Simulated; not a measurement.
**Polarisability and absorbance of two-dimensional ZnH2O2 (model structure)**

Wanted: the polarisability per area and the absorbance of a ZnH2O2 (model structure) sheet. The structure is a model built here, which may or may not match a known phase.

Method: DFT, PBE, plane-wave PAW, default files, scalar-relativistic, independent-particle optical response without local fields.

## 1. The starting structure

The cell holds 5 atoms: 1 Zn, 2 O and 2 H. Its edges and angles: a = 3.220 Å, b = 3.222 Å, c = 31.510 Å, α = 90.0°, β = 90.0°, γ = 120.1°. All Mn replaced by Zn in a single layer of MnH2O2. Vacuum lies along c. The height across the vacuum is the one that the program set for its solve, not the one typed.

Coordinates:

```cif
data_structure
_symmetry_space_group_name_H-M 'P 1'
_symmetry_Int_Tables_number 1
_cell_length_a 3.2199
_cell_length_b 3.2220
_cell_length_c 31.5104
_cell_angle_alpha 90.000
_cell_angle_beta 90.000
_cell_angle_gamma 120.116
_cell_volume 282.77
loop_
_atom_site_label
_atom_site_type_symbol
_atom_site_fract_x
_atom_site_fract_y
_atom_site_fract_z
_atom_site_occupancy
Zn1 Zn 0.00000 0.00000 0.31806 1
O2 O 0.67355 0.33661 0.28562 1
O3 O 0.32187 0.67177 0.35139 1
H4 H 0.73523 0.40304 0.25683 1
H5 H 0.41774 0.76903 0.37918 1
```

## 2. Relaxation

The structure was built or cut out here, so it is relaxed before any spectrum is computed.

This step: DFT, PBE, plane-wave PAW, default files, scalar-relativistic, relaxation.

The input, input.yaml:

```yaml
crystal:
  lattice:
    - [3.21985043, 0.0, 0.0]
    - [-1.61666552, 2.78706558, 0.0]
    - [0.0, 0.0, 20.04086868]
  atoms:
    - { symbol: Zn, position: [0.0, 0.0, 0.50009123] }
    - { symbol: O, position: [0.67354974, 0.3366134, 0.44908459] }
    - { symbol: O, position: [0.32186861, 0.67176714, 0.55248544] }
    - { symbol: H, position: [0.73522863, 0.40303933, 0.40381636] }
    - { symbol: H, position: [0.4177356, 0.76903388, 0.59618364] }
  periodic: [true, true, false]
kpoints:
  mp_grid: { grid: [10, 10, 1] }
scf:
  occupations: { method: fermi_dirac, width: 0.05 }
hamiltonian:
  xc: pbe
  pseudopotentials: { kind: paw }
output:
  forces: true
  stress: true
relax:
  f_tol: 0.02
  max_steps: 50
  cell: {}
```

Command:

```bash
$ dft run input.yaml --threads 4 --pin off --max-ram 8192MiB --backend cpu --events-out ev --progress --plain --runs-dir out
```

Numbers of over 12 decimals in the logs are rounded to 6 here.

The log of the run:

```text
Warning: crystal.periodic: the lattice vector that does not repeat stood 0.000° off the slab's normal, 20.041 Å along it as the deck builds it. The run solves the slab on a vector along the normal, 31.510 Å long, with every atom where it was (on the deck's vector they left 16.19 Å outside them, and the widest stretch free of ions among them is 1.05 Å). A fractional position that the run reports is one of the run's ce [...]
crystal.periodic: the lattice vector that does not repeat stood 0.000° off the slab's normal, 20.041 Å along it as the deck builds it. The run solves the slab on a vector along the normal, 31.510 Å long, with every atom where it was (on the deck's vector they left 16.19 Å outside them, and the widest stretch free of ions among them is 1.05 Å). A fractional position that the run reports is one of the run's cell, which [...]
Engine: dft, x86_64-unknown-linux-gnu
Pseudopotentials: kind: paw
Pseudopotential: Zn, paw, valence charge 12, recommended cutoff 420 eV (normal), Zn.paw
Pseudopotential: O, paw, valence charge 6, recommended cutoff 420 eV (normal), O.paw
Pseudopotential: H, paw, valence charge 1, recommended cutoff 420 eV (normal), H.paw
Functional definition: PBE
  parameter kappa = 0.804
  parameter beta = 0.066725
  exchange = pbe_x(kappa = kappa, mu = beta*pi^2/3)
  correlation = pbe_c(beta = beta)
Crystal: 5 atoms, lattice volume = 282.772 Å³
Basis set: ecut = 420 eV, 5629 PW (Γ), exchange–correlation on 48×48×432 points (8 copies of the dense FFT grid, shifted against one another)
Bands: 18, of which v1, the nominal top of the filled ones, is band 13 counted from 1 (12 counted from 0)
Symmetry: 1 space group operations
Space group: P1 (ITA 1), of the structure as read, at distance tolerance 6.6e-5 Å
k-points: 52 of 100 (time reversal used)
Non-local potential: Zn, projectors of the file, l = 0: 2, l = 1: 2, l = 2: 3, l = 3: 1
Non-local potential: O, projectors of the file, l = 0: 2, l = 1: 2, l = 2: 1
Non-local potential: H, projectors of the file, l = 0: 2, l = 1: 1
PAW form: soft (Blöchl's): semilocal exchange-correlation on the pseudo side does not see the compensation charge
PAW one-centre angular grid: Zn, 590 points (default); XC on 64 Gauss nodes
PAW one-centre angular grid: O, 110 points (default); XC on 64 Gauss nodes
PAW one-centre angular grid: H, 110 points (default); XC on 64 Gauss nodes
Initial density: superposition of atomic densities (neutral atoms: chi_scale 0, normalization atom), corrected by the library's trained network
Initial wavefunctions: pseudopotential atomic-orbital guess
Functional: x = pbe(κ = 0.804, μ = 0.219515), c = pbe(β = 0.066725)
SCF iter   1: F=—  HF=-4486.090621 eV  |F-HF|=—  |Δ(HF+E_count)|=         —  Δρ=1.08e-3  dr2=3.85e-3  ethr=1.77e-3  ⟨swp⟩=7.0  Hψ=5708  notcnv=0
preconditioner: auto → Resta (q_TF=auto, 1.833 Å⁻¹)  ε∞=1.8  [insulator: Δε(μ)=2.585 eV  Ē_g=12.290 eV  σ=0.050 eV  W_gap=1.00  n_scr=18 (ndim 8)  ℏωp=11.3 eV  f_vac=0.816  D(μ)=0.00/eV (n_scr^D=0)  ε∞_Penn≈1.8  vacuum switching on, ρ_ref=1.1e-2 e/Å³]
SCF iter   2: F=—  HF=-4486.089790 eV  |F-HF|=—  |Δ(HF+E_count)|=   8.31e-4  Δρ=5.64e-4  dr2=1.07e-3  ethr=1.48e-5  ⟨swp⟩=3.3  Hψ=2696  notcnv=0  defer=29
SCF iter   3: F=—  HF=-4486.089506 eV  |F-HF|=—  |Δ(HF+E_count)|=   2.84e-4  Δρ=4.01e-4  dr2=4.39e-4  ethr=4.12e-6  ⟨swp⟩=2.0  Hψ=1744  notcnv=0  defer=29
SCF iter   4: F=—  HF=-4486.089368 eV  |F-HF|=—  |Δ(HF+E_count)|=   1.38e-4  Δρ=5.26e-5  dr2=5.05e-6  ethr=1.69e-6  ⟨swp⟩=2.0  Hψ=1687  notcnv=0  defer=29
SCF iter   5: F=—  HF=-4486.089370 eV  |F-HF|=—  |Δ(HF+E_count)|=   1.94e-6  Δρ=2.79e-5  dr2=1.75e-6  ethr=1.94e-8  ⟨swp⟩=2.8  Hψ=1911  notcnv=0  defer=51
SCF iter   6: F=—  HF=-4486.089371 eV  |F-HF|=—  |Δ(HF+E_count)|=   1.49e-6  Δρ=1.47e-5  dr2=4.77e-7  ethr=6.72e-9  ⟨swp⟩=2.0  Hψ=1561  notcnv=0  defer=51
SCF iter   7: F=-4486.089372 eV  HF=-4486.089372 eV  |F-HF|=1.81e-9  |Δ(HF+E_count)|=   1.36e-7  Δρ=3.10e-6  dr2=2.09e-8  ethr=3.85e-10  ⟨swp⟩=4.0  Hψ=4427  notcnv=0
SCF 1 converged in 7 iterations: F = -4486.089372 eV  dr2 = 2.09e-8
  greatest PAW one-centre occupation: 0.994 electrons in one spin orbital (limit 2), on the Zn atom at site 0 (counted from 0), in its partial waves of l = 2
relax step   1: F+E_penalty+E_count = -4486.08937156 eV  Δ(F+E_penalty+E_count) = +0.000e0 eV  max|allowed force component| = 2.108e0 eV/Å  Δτ_max = 0.0000 Å  P = +0.493 N/m  Ω = 282.772 Å³  fix = [c, alpha, beta]  reactions: c +0.000 N/m; alpha +0.000, beta +0.000 N/m/rad  (7 SCF iters, dr2 threshold 1.00e-7 eV, accepted)
Crystal: 5 atoms, lattice volume = 282.659 Å³
Initial density: handed on by an earlier stage of this run
Initial wavefunctions: those handed on with the density
iter 1 solved again at ethr=1.43e-4 eV; its pass at ethr=3.10e-3 eV (dr2=3.71e-2 eV) is discarded
SCF iter   1: F=—  HF=-4486.189161 eV  |F-HF|=—  |Δ(HF+E_count)|=         —  Δρ=5.39e-3  dr2=3.68e-2  ethr=1.43e-4  ⟨swp⟩=1.2  Hψ=5496  notcnv=0
preconditioner: auto → Resta (q_TF=auto, 1.833 Å⁻¹)  ε∞=1.9  [insulator: Δε(μ)=2.323 eV  Ē_g=11.995 eV  σ=0.050 eV  W_gap=1.00  n_scr=18 (ndim 8)  ℏωp=11.3 eV  f_vac=0.812  D(μ)=0.00/eV (n_scr^D=0)  ε∞_Penn≈1.9  vacuum switching on, ρ_ref=1.0e-2 e/Å³]
SCF iter   2: F=—  HF=-4486.184206 eV  |F-HF|=—  |Δ(HF+E_count)|=   4.95e-3  Δρ=2.47e-3  dr2=6.63e-3  ethr=1.42e-4  ⟨swp⟩=2.2  Hψ=1884  notcnv=0
SCF iter   3: F=—  HF=-4486.183610 eV  |F-HF|=—  |Δ(HF+E_count)|=   5.96e-4  Δρ=1.20e-3  dr2=1.43e-3  ethr=2.55e-5  ⟨swp⟩=2.0  Hψ=1703  notcnv=0
SCF iter   4: F=—  HF=-4486.183734 eV  |F-HF|=—  |Δ(HF+E_count)|=   1.24e-4  Δρ=4.11e-4  dr2=1.91e-4  ethr=5.50e-6  ⟨swp⟩=2.5  Hψ=1648  notcnv=0
SCF iter   5: F=—  HF=-4486.183715 eV  |F-HF|=—  |Δ(HF+E_count)|=   1.92e-5  Δρ=6.95e-5  dr2=1.09e-5  ethr=7.34e-7  ⟨swp⟩=2.6  Hψ=1769  notcnv=0
SCF iter   6: F=—  HF=-4486.183719 eV  |F-HF|=—  |Δ(HF+E_count)|=   4.03e-6  Δρ=1.72e-5  dr2=8.38e-7  ethr=4.19e-8  ⟨swp⟩=2.7  Hψ=1688  notcnv=0
SCF iter   7: F=-4486.183720 eV  HF=-4486.183720 eV  |F-HF|=1.11e-7  |Δ(HF+E_count)|=   5.84e-7  Δρ=4.26e-6  dr2=3.38e-8  ethr=1.92e-9  ⟨swp⟩=5.0  Hψ=3638  notcnv=0
SCF 2 converged in 7 iterations: F = -4486.183720 eV  dr2 = 3.38e-8
  greatest PAW one-centre occupation: 0.993 electrons in one spin orbital (limit 2), on the Zn atom at site 0 (counted from 0), in its partial waves of l = 2
relax step   2: F+E_penalty+E_count = -4486.18372000 eV  Δ(F+E_penalty+E_count) = -9.435e-2 eV  max|allowed force component| = 4.014e-1 eV/Å  Δτ_max = 0.0688 Å  P = +0.231 N/m  Ω = 282.659 Å³  energy of the carried Pulay correction = +9.817e-5 eV  fix = [c, alpha, beta]  reactions: c +0.000 N/m; alpha +0.000, beta +0.000 N/m/rad  (7 SCF iters, dr2 threshold 5.00e-7 eV, accepted)
Crystal: 5 atoms, lattice volume = 284.191 Å³
Basis set: ecut = 420 eV, 5661 PW (Γ), exchange–correlation on 48×48×432 points (8 copies of the dense FFT grid, shifted against one another)
iter 1 solved again at ethr=9.77e-5 eV; its pass at ethr=3.10e-3 eV (dr2=2.54e-2 eV) is discarded
SCF iter   1: F=—  HF=-4486.200868 eV  |F-HF|=—  |Δ(HF+E_count)|=         —  Δρ=4.46e-3  dr2=2.58e-2  ethr=9.77e-5  ⟨swp⟩=1.8  Hψ=5803  notcnv=0
preconditioner: auto → Resta (q_TF=auto, 1.831 Å⁻¹)  ε∞=1.9  [insulator: Δε(μ)=2.277 eV  Ē_g=11.886 eV  σ=0.050 eV  W_gap=1.00  n_scr=18 (ndim 8)  ℏωp=11.2 eV  f_vac=0.812  D(μ)=0.00/eV (n_scr^D=0)  ε∞_Penn≈1.9  vacuum switching on, ρ_ref=1.0e-2 e/Å³]
SCF iter   2: F=—  HF=-4486.197228 eV  |F-HF|=—  |Δ(HF+E_count)|=   3.64e-3  Δρ=2.13e-3  dr2=4.87e-3  ethr=9.77e-5  ⟨swp⟩=2.0  Hψ=1760  notcnv=0
SCF iter   3: F=—  HF=-4486.197413 eV  |F-HF|=—  |Δ(HF+E_count)|=   1.85e-4  Δρ=9.74e-4  dr2=1.32e-3  ethr=1.87e-5  ⟨swp⟩=2.0  Hψ=1528  notcnv=0
SCF iter   4: F=—  HF=-4486.197425 eV  |F-HF|=—  |Δ(HF+E_count)|=   1.18e-5  Δρ=1.95e-4  dr2=6.02e-5  ethr=5.06e-6  ⟨swp⟩=2.0  Hψ=1543  notcnv=0
SCF iter   5: F=—  HF=-4486.197421 eV  |F-HF|=—  |Δ(HF+E_count)|=   3.42e-6  Δρ=8.22e-5  dr2=1.10e-5  ethr=2.31e-7  ⟨swp⟩=3.0  Hψ=1965  notcnv=0
SCF iter   6: F=—  HF=-4486.197418 eV  |F-HF|=—  |Δ(HF+E_count)|=   3.26e-6  Δρ=2.31e-5  dr2=7.19e-7  ethr=4.25e-8  ⟨swp⟩=2.2  Hψ=1561  notcnv=0
SCF iter   7: F=-4486.197419 eV  HF=-4486.197419 eV  |F-HF|=6.75e-8  |Δ(HF+E_count)|=   5.64e-7  Δρ=5.53e-6  dr2=5.07e-8  ethr=1.92e-9  ⟨swp⟩=5.0  Hψ=3651  notcnv=0
SCF 3 converged in 7 iterations: F = -4486.197419 eV  dr2 = 5.07e-8
relax step   3: F+E_penalty+E_count = -4486.19741884 eV  Δ(F+E_penalty+E_count) = -1.370e-2 eV  max|allowed force component| = 7.124e-1 eV/Å  Δτ_max = 0.0760 Å  P = +0.123 N/m  Ω = 284.191 Å³  energy of the carried Pulay correction = -1.228e-3 eV  fix = [c, alpha, beta]  reactions: c +0.000 N/m; alpha +0.000, beta +0.000 N/m/rad  (7 SCF iters, dr2 threshold 5.00e-7 eV, accepted)
[...]
relax step   4: F+E_penalty+E_count = -4486.21646012 eV  Δ(F+E_penalty+E_count) = -1.904e-2 eV  max|allowed force component| = 1.166e-1 eV/Å  Δτ_max = 0.0852 Å  P = -0.004 N/m  Ω = 284.993 Å³  energy of the carried Pulay correction = -1.918e-3 eV  fix = [c, alpha, beta]  reactions: c +0.000 N/m; alpha +0.000, beta +0.000 N/m/rad  (7 SCF iters, dr2 threshold 5.00e-7 eV, accepted)
[...]
relax step   5: F+E_penalty+E_count = -4486.21612759 eV  Δ(F+E_penalty+E_count) = +3.325e-4 eV  max|allowed force component| = 4.199e-2 eV/Å  Δτ_max = 0.0171 Å  P = +0.014 N/m  Ω = 286.158 Å³  energy of the carried Pulay correction = -2.919e-3 eV  fix = [c, alpha, beta]  reactions: c -0.000 N/m; alpha +0.000, beta +0.000 N/m/rad  (5 SCF iters, dr2 threshold 5.00e-7 eV, accepted)
[...]
relax step   6: F+E_penalty+E_count = -4486.21676190 eV  Δ(F+E_penalty+E_count) = -6.343e-4 eV  max|allowed force component| = 1.235e-3 eV/Å  Δτ_max = 0.0057 Å  P = -0.010 N/m  Ω = 285.742 Å³  energy of the carried Pulay correction = -2.562e-3 eV  fix = [c, alpha, beta]  reactions: c -0.000 N/m; alpha -0.000, beta -0.000 N/m/rad  (5 SCF iters, dr2 threshold 1.10e-7 eV, accepted)
Initial wavefunctions: pseudopotential atomic-orbital guess (no wavefunctions were taken with the density)
iter 1 solved again at ethr=2.24e-7 eV; its pass at ethr=3.10e-3 eV (dr2=5.82e-5 eV) is discarded
SCF iter   1: F=—  HF=-4486.217321 eV  |F-HF|=—  |Δ(HF+E_count)|=         —  Δρ=9.06e-5  dr2=1.31e-6  ethr=2.24e-7  ⟨swp⟩=4.4  Hψ=8834  notcnv=0
preconditioner: auto → Resta (q_TF=auto, 1.830 Å⁻¹)  ε∞=1.9  [insulator: Δε(μ)=2.358 eV  Ē_g=11.783 eV  σ=0.050 eV  W_gap=1.00  n_scr=18 (ndim 8)  ℏωp=11.2 eV  f_vac=0.814  D(μ)=0.00/eV (n_scr^D=0)  ε∞_Penn≈1.9  vacuum switching on, ρ_ref=1.0e-2 e/Å³]
SCF iter   2: F=—  HF=-4486.218658 eV  |F-HF|=—  |Δ(HF+E_count)|=   1.34e-3  Δρ=4.59e-5  dr2=5.34e-7  ethr=5.03e-9  ⟨swp⟩=2.8  Hψ=2041  notcnv=0
SCF iter   3: F=—  HF=-4486.219237 eV  |F-HF|=—  |Δ(HF+E_count)|=   5.80e-4  Δρ=1.80e-5  dr2=6.93e-8  ethr=2.05e-9  ⟨swp⟩=2.1  Hψ=1566  notcnv=0
SCF iter   4: F=—  HF=-4486.219450 eV  |F-HF|=—  |Δ(HF+E_count)|=   2.12e-4  Δρ=1.07e-6  dr2=1.44e-9  ethr=2.67e-10  ⟨swp⟩=2.8  Hψ=2241  notcnv=0  defer=3
SCF iter   5: F=—  HF=-4486.219450 eV  |F-HF|=—  |Δ(HF+E_count)|=   5.06e-7  Δρ=4.65e-7  dr2=3.57e-10  ethr=5.54e-12  ⟨swp⟩=2.5  Hψ=1741  notcnv=0  defer=3
SCF iter   6: F=—  HF=-4486.219450 eV  |F-HF|=—  |Δ(HF+E_count)|=   1.46e-7  Δρ=1.89e-7  dr2=5.79e-11  ethr=1.37e-12  ⟨swp⟩=2.3  Hψ=1754  notcnv=0  defer=3
SCF iter   7: F=-4486.219451 eV  HF=-4486.219451 eV  |F-HF|=4.53e-8  |Δ(HF+E_count)|=   1.35e-7  Δρ=4.52e-8  dr2=2.10e-12  ethr=1.00e-12  ⟨swp⟩=7.2  Hψ=4932  notcnv=0
SCF 7 converged in 7 iterations: F = -4486.219451 eV  dr2 = 2.10e-12
relax step   7: F+E_penalty+E_count = -4486.21945057 eV  Δ(F+E_penalty+E_count) = -2.689e-3 eV  max|allowed force component| = 9.942e-4 eV/Å  Δτ_max = 0.0000 Å  P = +0.032 N/m  Ω = 285.742 Å³  fix = [c, alpha, beta]  reactions: c -0.000 N/m; alpha +0.000, beta +0.000 N/m/rad  stress off target by 3.58e-2 N/m on what of the cell is left free  SCF on the basis re-selected at this cell (its energy is not comparable with the rows above)  (7 SCF iters)
basis re-selected at this cell: Δ(F+E_penalty+E_count) = -2.689e-3 eV, ΔP = +0.043 N/m vs the last step (what re-selecting the basis moved, of the pressure what is left beyond the Pulay correction that the steps carried, after the strain that the cell walked since its last selection, with what the two solves' SCF thresholds leave and, on support functions, any second-order correction that the steps lacked; it is no m [...]
SCF converged after 7 iterations
Free energy (F): -4486.219451 eV
Harris-Foulkes:  -4486.219451 eV  (|F-HF|=4.53e-8)
Internal energy: -4486.219451 eV  (E = F + TS)
E sigma→0 (E₀):  -4486.219451 eV
Fermi energy:    -2.747054 eV
--- Per-component energies (eV) ---
  E_band       = -252.810664
  E_kinetic    = 508.582601
  E_local      = -48154.650945  (includes V_loc(G=0)·N_el)
  E_nonlocal   = 722.179442
  E_hartree    = 23707.078674
  E_xc         = -299.998045
  E_vxc        = -259.962981  (∫ρ·V_xc dr)
  E_paw        = -2153.241712  (= ΣΔE_a)
  E_vpaw       = -483.117957  (= ΣTr[D̂ρ^β])
  E_aug_tail   = 0.001902  (compensation charges beyond the density's cutoff)
  E_ewald      = 21183.828632
  E_smearing   = -0.000000  (= −TS)
  E_closure    = -0.000000  (closes the sum)
  Σ components = -4486.219451   (vs F -4486.219451, Δ=0.00e0)
--- Forces (eV/Å), atoms counted from 1 ---
  atom   1  Zn     0.00001204    -0.00039891    -0.00020169
  atom   2  O     -0.00001598     0.00001601    -0.00042540
  atom   3  O     -0.00007583     0.00025504     0.00099414
  atom   4  H     -0.00031240     0.00031314     0.00022535
  atom   5  H      0.00039219    -0.00018516    -0.00059248
  max |Σ_I F_I| component: 1.20e-7 eV/Å
--- 2D stress c σ (N/m, compression-positive) ---
        0.032837       0.003575       0.000000
        0.003575       0.031468      -0.000000
        0.000000      -0.000000       0.000000
  P = ½ c Tr σ = 0.0322 N/m
--- Relaxed structure (6 steps of the walk, 6 accepted, 1 SCFs on fresh bases) ---
  F+E_penalty+E_count = -4486.21945057 eV   max|allowed force component| = 9.942e-4 eV/Å   (the final SCF, on the basis selected at the relaxed cell)
  cell:  # Å, volume = 285.7419 Å³
    - [3.235725, 0.00368481, 0]
    - [-1.621447, 2.800670, 0]
    - [0, 0, 31.510415]
  atoms:
    - { symbol: Zn, position: [0.029706, 0.036134, 0.318216] }
    - { symbol: O, position: [0.696379, 0.369417, 0.285576] }
    - { symbol: O, position: [0.362998, 0.702784, 0.350854] }
    - { symbol: H, position: [0.696354, 0.369226, 0.254884] }
    - { symbol: H, position: [0.362946, 0.702893, 0.381546] }
```

Run time: 23 s. Hardware: 4 threads of Intel Xeon Platinum 8488C (Sapphire Rapids), shared host; peak memory 0.74 GiB.

With the open boundary the program solves in a cell lengthened to 31.5 Å along the normal; volumes below are of that cell.

Relaxation path:

```tsv
step	energy less that of the first step (eV)	largest force component (eV/Å)	volume (Å³)
1	0.0000	2.1080	282.77
2	-0.0943	0.4014	282.66
3	-0.1080	0.7124	284.19
4	-0.1271	0.1166	284.99
5	-0.1268	0.0420	286.16
6	-0.1274	0.0012	285.74
7*	-0.1301	0.0010	285.74
```

Relaxation steps marked * repeat the geometry before them on a plane-wave basis chosen anew for their cell, so energy and pressure can jump there.

```tsv
cell as run	before	after	change
a (Å)	3.220	3.236	+0.5 %
b (Å)	3.222	3.236	+0.4 %
γ (°)	120.12	120.00	-0.1 %
```

The atoms that moved most (Å, along periodic axes as changes of fractional coordinates times the final cell, across vacuum about the mean position):

```tsv
atom	dx	dy	dz	length
H5	-0.070	-0.185	0.075	0.212
H4	-0.071	-0.095	-0.061	0.133
O3	0.083	0.087	-0.017	0.121
Zn1	0.038	0.101	0.005	0.108
O2	0.021	0.092	-0.001	0.094
```

Final coordinates:

```xyz
5
Lattice="3.2357 0.0037 0.0000 -1.6214 2.8007 0.0000 0.0000 0.0000 31.5104" Properties=species:S:1:pos:R:3
Zn    0.0375    0.1013   10.0271
O     1.6543    1.0372    8.9986
O     0.0350    1.9696   11.0555
H     1.6545    1.0366    8.0315
H     0.0347    1.9699   12.0227
```

The relaxation ends with a largest force component of 9.9e-4 eV/Å.

[end of part 1 of 2]

[Logs are printed without paths, hosts, clocks, repeated set-up lines and the standing remarks that a program may print on its own settings, such as how far it seeks lower states.]

[Hosts, paths, dates, database ids (printed as entryN), source tags and the programs' standing remarks are cut or masked in the printed files.]
